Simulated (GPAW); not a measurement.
## TlBr (Pm-3m): ε∞ against the local-field cutoff

The size of the dielectric matrix of TlBr (Pm-3m) is raised step by step, on the same bands.

Symmetry: Pm-3m, No. 221, cubic system. Conventional cell: a = 3.980 Å, b = 3.980 Å, c = 3.980 Å, α = 90.00°, β = 90.00°, γ = 90.00°. Around Tl on site a lie 8 Br at 3.45 Å. Br on site b has 8 Tl at 3.45 Å as nearest neighbours.

Method: GPAW 26.7.0, PBE, RPA, k-mesh 9×9×9, Lorentzian half width 0.15 eV.

Launch of the response step: `OMP_NUM_THREADS=1 python df.py`. The series took 3.2 min in all, its band step included, on 1 thread of Arm Neoverse V1, on a shared host.

| cutoff (eV) | time of the step (s) | ε∞ |
| --- | --- | --- |
| 20 | 12 | 5.7136 |
| 40 | 12 | 5.6652 |
| 60 | 13 | 5.6233 |
| 100 | 17 | 5.6110 |
| 150 | 30 | ? |

The number of plane waves grows as cutoff^(3/2); a common extrapolation takes the result as linear in its inverse.

Working, on the rows shown:

| x = cutoff^(−3/2) (eV^−3/2) | y = ε∞ |
| --- | --- |
| 0.0111803 | 5.7136 |
| 0.00395285 | 5.6652 |
| 0.00215166 | 5.6233 |
| 0.001 | 5.611 |

Means: x̄ = 0.0045712, ȳ = 5.6533. Σ(x − x̄)(y − ȳ) = 0.0006148, Σ(x − x̄)² = 6.267e-05. Slope = 0.0006148 / 6.267e-05 = 9.81; intercept = ȳ − slope · x̄ = 5.6084. The line misses the rows shown by at most 0.018.

Task: Fill in the last column of the withheld row.

Result: At x = 0.00054433 the line gives y = 5.6138. The run gave 5.6071, so the extrapolation is off by 0.0067, 6 % of the range in the table. The law describes these rows poorly: it misses even the rows shown by over a tenth of the range.

Refitted with all rows, the slope is 10.09 and the intercept 5.606. The line reaches 5.606 at infinite cutoff, 0.0 % from the last run, while the last two runs differ by 0.07 %. ε∞ moves in steps as shells of reciprocal vectors enter, so the limit is good only to about the larger of these. Excitons are left out. The values come from a sum over the points of one k-mesh and carry its error, which grows as the direct gap shrinks. Spin-orbit coupling is left out.
